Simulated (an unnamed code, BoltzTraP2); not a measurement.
# Te2Mo: band edges, effective masses and transport

How do electrons and holes move in Te2Mo? Find the band edges, their curvature and the transport coefficients against doping.

Program: the unnamed code. Level of theory: DFT LDA, scalar-relativistic, plane waves, PAW. Results are calculated unless marked as measured.

Experimental background.

For MoTe2, 2H (alpha) (um-thick flakes cleaved in ultrahigh vacuum, 77 K), “Surface transport and band gap structure of exfoliated 2H-MoTe2 crystals” (2014, arxiv:1407.1219) gives, by scanning tunneling spectroscopy: band gap (smallest (indirect) quasiparticle gap from STS band onsets) 0.96 ± 0.02 eV [Surface tunneling gap from averaged dI/dV curve, with band onsets linearly extrapolated …].

### 1. Set-up

The structure is hexagonal, space group P6_3/mmc (No. 194). The conventional cell has a = 3.518 Å, b = 3.518 Å, c = 13.974 Å, α = 90.00°, β = 90.00°, γ = 120.00°. Nearest to Te lie 3 Mo at 2.72 Å. Nearest to Mo lie 6 Te at 2.72 Å. Farther neighbours and most contacts between anions are not listed.

### 2. A first look on a coarse mesh

A cheap first run: it tells metal from semiconductor and sets the mesh and the occupations of what follows.

Input file input.yaml:

```yaml
crystal:
  lattice:
    - [3.5182, 0.0, 0.0]
    - [-1.7591, 3.046851, 0.0]
    - [0.0, 0.0, 13.9736]
  atoms:
    - { symbol: Te, position: [0.333333, 0.666667, 0.621] }
    - { symbol: Te, position: [0.666667, 0.333333, 0.121] }
    - { symbol: Te, position: [0.333333, 0.666667, 0.879] }
    - { symbol: Te, position: [0.666667, 0.333333, 0.379] }
    - { symbol: Mo, position: [0.333333, 0.666667, 0.25] }
    - { symbol: Mo, position: [0.666667, 0.333333, 0.75] }
kpoints:
  mp_grid: { grid: [6, 6, 2] }
hamiltonian:
  xc: lda
scf:
  occupations: { method: gaussian, width: 0.05 }
output:
  forces: true
  stress: true
  eigenvalues: true
```

On the command line:

```bash
$ dft run input.yaml --threads 4 --pin off --max-ram 16384MiB --backend cpu --events-out ev --progress --plain --runs-dir out
```

Numbers of over 12 decimals in the logs are rounded to 6 here.

Output:

```text
Warning: the atoms were moved onto the symmetric positions of the space group found under crystal.symmetry.tolerance 1.0e-5 (fractional; no operation is sought that the atoms, as they stand in a round, miss by more than twice it, and no atom is moved by as much as it), and the run uses the moved positions. Before a round's move an operation carried an atom to 3.52e-6 Å from where it should land, the largest such dist [...]
Engine: dft, aarch64-unknown-linux-gnu
Pseudopotentials: kind: paw
Pseudopotential: Te, paw, valence charge 16, recommended cutoff 420 eV (normal), Te.paw
Pseudopotential: Mo, paw, valence charge 14, recommended cutoff 420 eV (normal), Mo.paw
Functional definition: SPW92
  exchange = slater_x
  correlation = pw_c
Crystal: 6 atoms, lattice volume = 149.789 Å³
Basis set: ecut = 420 eV, 2909 PW (Γ)
Bands: 56, of which v1, the nominal top of the filled ones, is band 46 counted from 1 (45 counted from 0)
Symmetry: 24 space group operations
Space group: P63/mmc (ITA 194), of the structure as read, at distance tolerance 5.3e-5 Å
k-points: 14 of 72
Non-local potential: Te, projectors of the file, l = 0: 2, l = 1: 2, l = 2: 2, l = 3: 2
Non-local potential: Mo, projectors of the file, l = 0: 3, l = 1: 2, l = 2: 2, l = 3: 1
PAW form: soft (Blöchl's): semilocal exchange-correlation on the pseudo side does not see the compensation charge
PAW frozen core: Te, regenerated for the run's functional, and the local potential with it (the file was generated under x = pbe(κ = 0.804, μ = 0.219515), c = pbe(β = 0.066725))
PAW frozen core: Mo, regenerated for the run's functional, and the local potential with it (the file was generated under x = pbe(κ = 0.804, μ = 0.219515), c = pbe(β = 0.066725))
PAW one-centre angular grid: Te, 590 points (default); XC on 64 Gauss nodes
PAW one-centre angular grid: Mo, 590 points (default); XC on 64 Gauss nodes
Initial density: superposition of atomic densities (neutral atoms: chi_scale 0, normalization atom), corrected by the library's trained network
Initial wavefunctions: pseudopotential atomic-orbital guess
Functional: x = slater, c = lda
SCF iter   1: F=—  HF=-36996.214414 eV  |F-HF|=—  |Δ(HF+E_count)|=         —  Δρ=7.36e-3  dr2=6.40e-2  ethr=1.77e-3  ⟨swp⟩=7.6  Hψ=3083  notcnv=0
preconditioner: auto → Resta (q_TF=auto, 2.515 Å⁻¹)  ε∞=6.9  [insulator: Δε(μ)=0.789 eV  Ē_g=7.487 eV  σ=0.050 eV  W_gap=1.00  n_scr=52 (ndim 8)  ℏωp=18.2 eV  f_vac=0.021  D(μ)=0.00/eV (n_scr^D=0)  ε∞_Penn≈6.9]
SCF iter   2: F=—  HF=-36996.209400 eV  |F-HF|=—  |Δ(HF+E_count)|=   5.01e-3  Δρ=3.89e-3  dr2=1.72e-2  ethr=6.96e-5  ⟨swp⟩=2.2  Hψ=1172  notcnv=0  defer=20
SCF iter   3: F=—  HF=-36996.208176 eV  |F-HF|=—  |Δ(HF+E_count)|=   1.22e-3  Δρ=2.14e-3  dr2=5.24e-3  ethr=1.87e-5  ⟨swp⟩=2.1  Hψ=898  notcnv=0  defer=8
automatic band count: iteration 3 solves 54 bands in place of 56: the levels show a gap, and the empty bands left out lie too high to hold charge; the band table lists the bands solved (type scf.n_extra_bands for more)
SCF iter   4: F=—  HF=-36996.207863 eV  |F-HF|=—  |Δ(HF+E_count)|=   3.14e-4  Δρ=3.24e-4  dr2=1.40e-4  ethr=5.70e-6  ⟨swp⟩=1.4  Hψ=782  notcnv=0  defer=8
SCF iter   5: F=—  HF=-36996.207874 eV  |F-HF|=—  |Δ(HF+E_count)|=   1.11e-5  Δρ=7.79e-5  dr2=9.42e-6  ethr=1.52e-7  ⟨swp⟩=2.0  Hψ=997  notcnv=0  defer=8
SCF iter   6: F=—  HF=-36996.207866 eV  |F-HF|=—  |Δ(HF+E_count)|=   7.34e-6  Δρ=2.04e-5  dr2=1.14e-6  ethr=1.02e-8  ⟨swp⟩=2.2  Hψ=891  notcnv=0  defer=8
SCF iter   7: F=—  HF=-36996.207867 eV  |F-HF|=—  |Δ(HF+E_count)|=   2.07e-7  Δρ=7.28e-6  dr2=1.30e-7  ethr=1.24e-9  ⟨swp⟩=3.0  Hψ=1427  notcnv=0  defer=8
SCF iter   8: F=-36996.207867 eV  HF=-36996.207867 eV  |F-HF|=1.50e-9  |Δ(HF+E_count)|=  1.02e-10  Δρ=1.49e-6  dr2=3.70e-9  ethr=1.09e-10  ⟨swp⟩=5.7  Hψ=2607  notcnv=0
SCF 1 converged in 8 iterations: F = -36996.207867 eV  dr2 = 3.70e-9
  greatest PAW one-centre occupation: 0.999 electrons in one spin orbital (limit 2), on the Te atom at site 3 (counted from 0), in its partial waves of l = 2
SCF converged after 8 iterations
Free energy (F): -36996.207867 eV
Harris-Foulkes:  -36996.207867 eV  (|F-HF|=1.50e-9)
Internal energy: -36996.207867 eV  (E = F + TS)
E sigma→0 (E₀):  -36996.207867 eV
Fermi energy:    12.556150 eV
--- Per-component energies (eV) ---
  E_band       = -1166.665913
  E_kinetic    = 1614.670191
  E_local      = -7434.681718  (includes V_loc(G=0)·N_el)
  E_nonlocal   = -920.583241
  E_hartree    = 4140.639671
  E_xc         = -862.195757
  E_vxc        = -879.370887  (∫ρ·V_xc dr)
  E_paw        = -24221.095376  (= ΣΔE_a)
  E_vpaw       = -1827.982864  (= ΣTr[D̂ρ^β])
  E_aug_tail   = -0.000669  (compensation charges beyond the density's cutoff)
  E_ewald      = -9316.621246
  E_core_change = 3.660277  (= ΣΔE_core)
  E_smearing   = -0.000000  (= −TS)
  E_closure    = -0.000000  (closes the sum)
  Σ components = -36996.207867   (vs F -36996.207867, Δ=0.00e0)
--- Forces (eV/Å), atoms counted from 1 ---
  atom   1  Te     0.00000000     0.00000000     0.28941132
  atom   2  Te     0.00000000     0.00000000     0.28941132
  atom   3  Te    -0.00000000     0.00000000    -0.28941132
  atom   4  Te     0.00000000    -0.00000000    -0.28941132
  atom   5  Mo    -0.00000000     0.00000000     0.00000000
  atom   6  Mo    -0.00000000    -0.00000000     0.00000000
  max |Σ_I F_I| component: 5.55e-17 eV/Å
--- Stress (GPa, compression-positive) ---
       -3.041636       0.000000      -0.000000
        0.000000      -3.041636      -0.000000
       -0.000000      -0.000000      -3.017363
  P = ⅓ Tr σ = -3.0335 GPa (-30.335 kbar)
--- Band table (eV; the first three rows and the last of 14) ---
  k-point 0: bands = [... 42 lower, 11.1451, 11.1451, 11.8473, 12.1613, 15.0400, 15.0400, 15.1716, 15.1716, ... 4 higher]
  k-point 1: bands = [... 42 lower, 11.1274, 11.1274, 12.0828, 12.0828, 15.0772, 15.0772, 15.0772, 15.0772, ... 4 higher]
  k-point 2: bands = [... 42 lower, 10.9373, 11.1706, 11.7152, 11.8888, 13.9256, 14.1996, 14.2392, 14.4763, ... 4 higher]
  k-point 13: bands = [... 42 lower, 10.1740, 10.1740, 11.9370, 11.9370, 13.1202, 13.1202, 13.7767, 13.7767, ... 4 higher]
```

Run time: 2 s. Hardware: 4 threads of Arm Neoverse V2, shared host; peak memory 0.51 GiB; 5.8 s of CPU time.

The column dr2 measures how far the density is from self-consistency, as an energy; F and HF (Harris–Foulkes) agree once it is small.

A gap read on the k-mesh alone can miss the band edges.

This step gave:

```yaml
free_energy: -36996.2079 eV
pressure: -3.034 GPa
energy_per_atom: -6166.0346 eV
volume_per_atom: 24.96 Å³
vbm_k: 0, 0, 0
cbm_k: 0.1667, 0.1667, 0
gap_on_the_ground_state_mesh: 0.7954 eV
direct_gap_on_the_ground_state_mesh: 1.031 eV
```

Force by atom:

| atom | x (eV/Å) | y (eV/Å) | z (eV/Å) | size |
| --- | --- | --- | --- | --- |
| Te1 | 0.000 | 0.000 | 0.289 | 0.289 |
| Te2 | 0.000 | 0.000 | 0.289 | 0.289 |
| Te3 | 0.000 | 0.000 | -0.289 | 0.289 |
| Te4 | 0.000 | 0.000 | -0.289 | 0.289 |
| Mo5 | 0.000 | 0.000 | 0.000 | 0.000 |
| Mo6 | 0.000 | 0.000 | 0.000 | 0.000 |

The cell starts stretched (-3.0 GPa), and the mesh shows a gap of 0.80 eV.

### 3. The cell as tabulated

The cell keeps its given size, so that the results do not carry the functional's error in volume. The ions relax in it.

input.yaml, the sections that differ from step 2:

```yaml
kpoints:
  mp_grid: { grid: [9, 9, 2] }
scf:
  occupations: { method: gaussian, width: 0.02 }
output:
  forces: true
  stress: true
  eigenvalues: true
  populations: true
  write_density: true
  write_potential: true
  elf: true
  volumetric_format: npy
relax:
  adjacent_minimum: "off"
  f_tol: 0.001
  max_steps: 60
# crystal, hamiltonian: as in step 2
```

Output:

```text
[...]
Warning: output.stress: scf.convergence.dr2_threshold = 1e-9 eV (the default of a walk held to its f_tol) is looser than the 6e-10 eV advised for a printed stress (1e-10 eV for each atom of the cell: 6). What an SCF threshold leaves in a stress goes as its square root, and in the free energy as the threshold itself, and one threshold admits the most on a small cell: [figures from the program's tests cut] Every solve  [...]
[...]
Crystal: 6 atoms, lattice volume = 149.789 Å³
Basis set: ecut = 420 eV, 2909 PW (Γ)
Bands: 56, of which v1, the nominal top of the filled ones, is band 46 counted from 1 (45 counted from 0)
Symmetry: 24 space group operations
[...]
k-points: 24 of 162
[...]
SCF iter   1: F=—  HF=-36996.215095 eV  |F-HF|=—  |Δ(HF+E_count)|=         —  Δρ=7.36e-3  dr2=6.39e-2  ethr=1.77e-3  ⟨swp⟩=7.6  Hψ=5236  notcnv=0
[...]
SCF iter   8: F=-36996.208471 eV  HF=-36996.208471 eV  |F-HF|=1.40e-9  |Δ(HF+E_count)|=   4.05e-9  Δρ=1.51e-6  dr2=3.64e-9  ethr=1.09e-10  ⟨swp⟩=13.8  Hψ=8655  notcnv=0
SCF 1 converged in 8 iterations: F = -36996.208471 eV  dr2 = 3.64e-9
[...]
relax step   1: F+E_penalty+E_count = -36996.20847067 eV  Δ(F+E_penalty+E_count) = +0.000e0 eV  max|allowed force component| = 2.935e-1 eV/Å  Δτ_max = 0.0000 Å  (8 SCF iters, dr2 threshold 1.00e-7 eV, accepted)
[...]
iter 1 solved again at ethr=1.09e-4 eV; its pass at ethr=3.10e-3 eV (dr2=1.00e-1 eV) is discarded
[...]
SCF iter   6: F=-36996.115858 eV  HF=-36996.115858 eV  |F-HF|=3.23e-7  |Δ(HF+E_count)|=   4.45e-7  Δρ=1.23e-5  dr2=6.04e-7  ethr=5.85e-9  ⟨swp⟩=17.1  Hψ=10887  notcnv=0
SCF 2 converged in 6 iterations: F = -36996.115858 eV  dr2 = 6.04e-7
relax step   2: F+E_penalty+E_count = -36996.11585755 eV  Δ(F+E_penalty+E_count) = +9.261e-2 eV  max|allowed force component| = 9.155e-1 eV/Å  Δτ_max = 0.0797 Å  (6 SCF iters, dr2 threshold 5.38e-6 eV, rejected (line search))
SCF iter   1: F=—  HF=-36996.230708 eV  |F-HF|=—  |Δ(HF+E_count)|=         —  Δρ=4.81e-3  dr2=6.62e-2  ethr=6.50e-4  ⟨swp⟩=4.0  Hψ=2756  notcnv=0  defer=64
[...]
SCF iter   7: F=-36996.220820 eV  HF=-36996.220820 eV  |F-HF|=5.09e-9  |Δ(HF+E_count)|=   3.56e-8  Δρ=2.69e-6  dr2=1.52e-8  ethr=1.09e-10  ⟨swp⟩=15.7  Hψ=8933  notcnv=0
SCF 3 converged in 7 iterations: F = -36996.220820 eV  dr2 = 1.52e-8
relax step   3: F+E_penalty+E_count = -36996.22081997 eV  Δ(F+E_penalty+E_count) = -1.235e-2 eV  max|allowed force component| = 1.591e-2 eV/Å  Δτ_max = 0.0198 Å  (7 SCF iters, dr2 threshold 1.00e-7 eV, accepted)
[...]
relax step   4: F+E_penalty+E_count = -36996.22085513 eV  Δ(F+E_penalty+E_count) = -3.516e-5 eV  max|allowed force component| = 5.184e-5 eV/Å  Δτ_max = 0.0011 Å  (5 SCF iters, dr2 threshold 1.58e-8 eV, accepted)
[...]
SCF iter   2: F=-36996.220855 eV  HF=-36996.220855 eV  |F-HF|=1.53e-10  |Δ(HF+E_count)|=  9.46e-11  Δρ=5.28e-7  dr2=5.63e-10  ethr=1.09e-12  ⟨swp⟩=5.2  Hψ=5781  notcnv=0
SCF 5 converged in 2 iterations: F = -36996.220855 eV  dr2 = 5.63e-10
[...]
relax step   5: F+E_penalty+E_count = -36996.22085513 eV  Δ(F+E_penalty+E_count) = -1.091e-10 eV  max|allowed force component| = 5.132e-5 eV/Å  Δτ_max = 0.0000 Å  (2 SCF iters, accepted)
SCF converged after 2 iterations
Free energy (F): -36996.220855 eV
[...]
Internal energy: -36996.220855 eV  (E = F + TS)
E sigma→0 (E₀):  -36996.220855 eV
Fermi energy:    12.569265 eV
[...]
--- Forces (eV/Å), atoms counted from 1 ---
  atom   1  Te     0.00000000    -0.00000000    -0.00005132
  atom   2  Te    -0.00000000     0.00000000    -0.00005132
  atom   3  Te     0.00000000    -0.00000000     0.00005132
  atom   4  Te     0.00000000     0.00000000     0.00005132
  atom   5  Mo     0.00000000    -0.00000000     0.00000000
  atom   6  Mo     0.00000000     0.00000000     0.00000000
  max |Σ_I F_I| component: 4.86e-17 eV/Å
--- Stress (GPa, compression-positive) ---
       -2.261799      -0.000000       0.000000
        0.000000      -2.261799       0.000000
        0.000000       0.000000      -0.868350
  P = ⅓ Tr σ = -1.7973 GPa (-17.973 kbar)
--- Band table (eV; the first three rows and the last of 24) ---
  k-point 0: bands = [... 42 lower, 11.0823, 11.1343, 11.8492, 12.1860, 15.0601, 15.0601, 15.1791, 15.1791, ... 6 higher]
  k-point 1: bands = [... 42 lower, 11.0660, 11.0660, 12.1017, 12.1017, 15.0969, 15.0969, 15.0969, 15.0969, ... 6 higher]
  k-point 2: bands = [... 42 lower, 11.0487, 11.1727, 11.9949, 12.0699, 14.5546, 14.5784, 14.5800, 14.7019, ... 6 higher]
  k-point 23: bands = [... 42 lower, 10.1994, 10.1994, 11.9138, 11.9138, 13.0710, 13.0710, 13.8316, 13.8316, ... 6 higher]
--- Relaxed structure (5 steps of the walk, 4 accepted, 0 SCFs on fresh bases) ---
  F+E_penalty+E_count = -36996.22085513 eV   max|allowed force component| = 5.132e-5 eV/Å
  atoms:
    - { symbol: Te, position: [0.333333, 0.666667, 0.622497] }
    - { symbol: Te, position: [0.666667, 0.333333, 0.122497] }
    - { symbol: Te, position: [0.333333, 0.666667, 0.877503] }
    - { symbol: Te, position: [0.666667, 0.333333, 0.377503] }
    - { symbol: Mo, position: [0.333333, 0.666667, 0.25] }
    - { symbol: Mo, position: [0.666667, 0.333333, 0.750000] }
--- Löwdin populations: 6 sites ---
  site symbol       q [e]
     0     Te     15.8706
     1     Te     15.8706
     2     Te     15.8706
     3     Te     15.8706
     4     Mo     14.0663
     5     Mo     14.0663
  spilling = 0.004184 (of n_electrons = 92.000000)
```

Wall time 12 s (4 threads); peak memory 0.57 GiB; 48 s of CPU time.

Relaxation path:

| step | energy less that of the first step (eV) | largest force component (eV/Å) |
| --- | --- | --- |
| 1 | 0.0000 | 0.2935 |
| 2 | 0.0926 | 0.9155 |
| 3 | -0.0123 | 0.0159 |
| 4 | -0.0124 | 0.0001 |
| 5 | -0.0124 | 0.0001 |

Relaxation step 2 was tried and not accepted.

Forces are held to the 24 operations that the run works with; a distortion that breaks them can't arise in this run.

The atoms that moved most (Å):

| atom | dx | dy | dz | length |
| --- | --- | --- | --- | --- |
| Te1 | 0.000 | 0.000 | 0.021 | 0.021 |
| Te4 | 0.000 | 0.000 | -0.021 | 0.021 |
| Te3 | 0.000 | 0.000 | -0.021 | 0.021 |
| Te2 | 0.000 | 0.000 | 0.021 | 0.021 |

The relaxed structure:

```xyz
6
Lattice="3.5182 0.0000 0.0000 -1.7591 3.0469 0.0000 0.0000 0.0000 13.9736" Properties=species:S:1:pos:R:3 pbc="T T T"
Te    0.0000    2.0312    8.6985
Te    1.7591    1.0156    1.7117
Te    0.0000    2.0312   12.2619
Te    1.7591    1.0156    5.2751
Mo    0.0000    2.0312    3.4934
Mo    1.7591    1.0156   10.4802
```

This step gave:

```yaml
free_energy: -36996.2209 eV
pressure: -1.797 GPa
energy_per_atom: -6166.0368 eV
cbm_k: 0.2222, 0.2222, 0
gap_on_the_ground_state_mesh: 0.7674 eV
direct_gap_on_the_ground_state_mesh: 1.017 eV
```

Electrostatic potential energy in the ac plane at fractional y = 0.333, with atoms of Te and Mo within 0.2 Å of it. With pseudopotentials it is smooth inside the atoms' cores, unlike the true potential.

Ten even steps from '0' (-34 eV) to '9' (32 eV), each cell a mean:
```
77777777777777
66666777777777
65455677777776
65556666666666
66666653222356
67776520000014
67776530000025
66666665444566
65555667777776
65556677777776
77677777777777
77777777777777
77777777666777
77777654555456
67776547999854
67776545888644
66666665555566
65556667777776
66556666666666
66666654455456
67776546999844
67776546899744
77777765555556
77777777777777
```
Columns run along a (3.5 Å; values clipped at the 3rd and 97th percentile), rows up along c (14.0 Å). Atoms in or near the plane, at fractional coordinates: Te at (0.67, 0.12), Te at (0.67, 0.38), Mo at (0.67, 0.75).

Valence density in the ac plane at fractional y = 0.333, with atoms of Te and Mo within 0.2 Å of it. It is the smooth field of the valence electrons, not physical close to the nuclei.

Values in e/Å³, 24 rows by 14 columns, each cell a mean:
```
 0  0  0  0  0  0  0  0  0  0  0  0  0  0
 0  0  0  0  0  0  0  0  0  0  0  0  0  0
 0  0  0  0  0  0  0  0  0  0  0  0  0  0
 0  0  0  0  0  0  0  0  0  0  0  0  0  0
 0  0  0  0  0  0  1  1  2  2  2  1  1  0
 0  0  0  0  0  0  1  4  6  6  6  5  2  1
 0  0  0  0  0  0  1  3  5  5  5  4  2  1
 0  0  0  0  0  0  0  1  1  1  1  1  0  0
 0  0  0  0  0  0  0  0  0  0  0  0  0  0
 0  0  0  0  0  0  0  0  0  0  0  0  0  0
 0  0  0  0  0  0  0  0  0  0  0  0  0  0
 0  0  0  0  0  0  0  0  0  0  0  0  0  0
 0  0  0  0  0  0  0  0  0  0  0  0  0  0
 0  0  0  0  0  0  0  1  2  3  2  1  1  0
 0  0  0  0  0  0  1  4 10 14 12  6  2  1
 0  0  0  0  0  0  1  3  6  8  7  4  1  1
 0  0  0  0  0  0  0  1  1  1  1  1  0  0
 0  0  0  0  0  0  0  0  0  0  0  0  0  0
 0  0  0  0  0  0  0  0  0  0  0  0  0  0
 0  0  0  0  0  0  0  1  1  2  2  1  1  0
 0  0  0  0  0  0  1  4  9 13 11  6  2  1
 0  0  0  0  0  0  1  3  7 10  9  5  2  1
 0  0  0  0  0  0  0  1  1  1  1  1  0  0
 0  0  0  0  0  0  0  0  0  0  0  0  0  0
```
Columns run along a (3.5 Å), rows up along c (14.0 Å). Atoms in or near the plane, at fractional coordinates: Te at (0.67, 0.12), Te at (0.67, 0.38), Mo at (0.67, 0.75).

ELF in the ac plane at fractional y = 0.333, with atoms of Te and Mo within 0.2 Å of it. It is the smooth field of the valence electrons, not physical close to the nuclei.

Ten even steps from '_' (0.04) to '@' (0.73), each cell a mean:
```
--==++++--::______________..
##%%%%%%%%**==..______..::++
####****####**==::..::--++##
####****####**==--::::--++##
++******++==--==**##**++==--
::--==--::::**@@%%**##@@%%==
::==++==--::++%%@@%%%%@@**--
**######**++==--======----==
##******####**==--::::==++##
############++--......::==**
**%%%%%%##++--__________..==
..::::::..____....::....____
::______..==**@@@@@@@@@@%%++
**--....++%%%%##**++++##%%%%
##==::--**##**::______..==**
##++----**##**==......--++**
==::..::--++****++++++******
::::::::::::::------------::
::::::::::--==============--
++--::::==**##**++====++**##
##++--==**##**::______..==**
##==::--**##**==..__..--++##
++::__..==##@@@@%%%%%%%%@@%%
..________::==**##%%%%**++--
```
Columns run along a (3.5 Å), rows up along c (14.0 Å). Atoms in or near the plane, at fractional coordinates: Te at (0.67, 0.12), Te at (0.67, 0.38), Mo at (0.67, 0.75).

[end of part 1 of 3]

[Launcher and loader lines and one remark on files are left out of these logs.]

[Logs are printed without paths, hosts, clocks, repeated set-up lines and the standing remarks that a program may print on its own settings, such as how far it seeks lower states.]

[Hosts, paths, dates, database ids (printed as entryN), source tags and the programs' standing remarks are cut or masked in the printed files.]
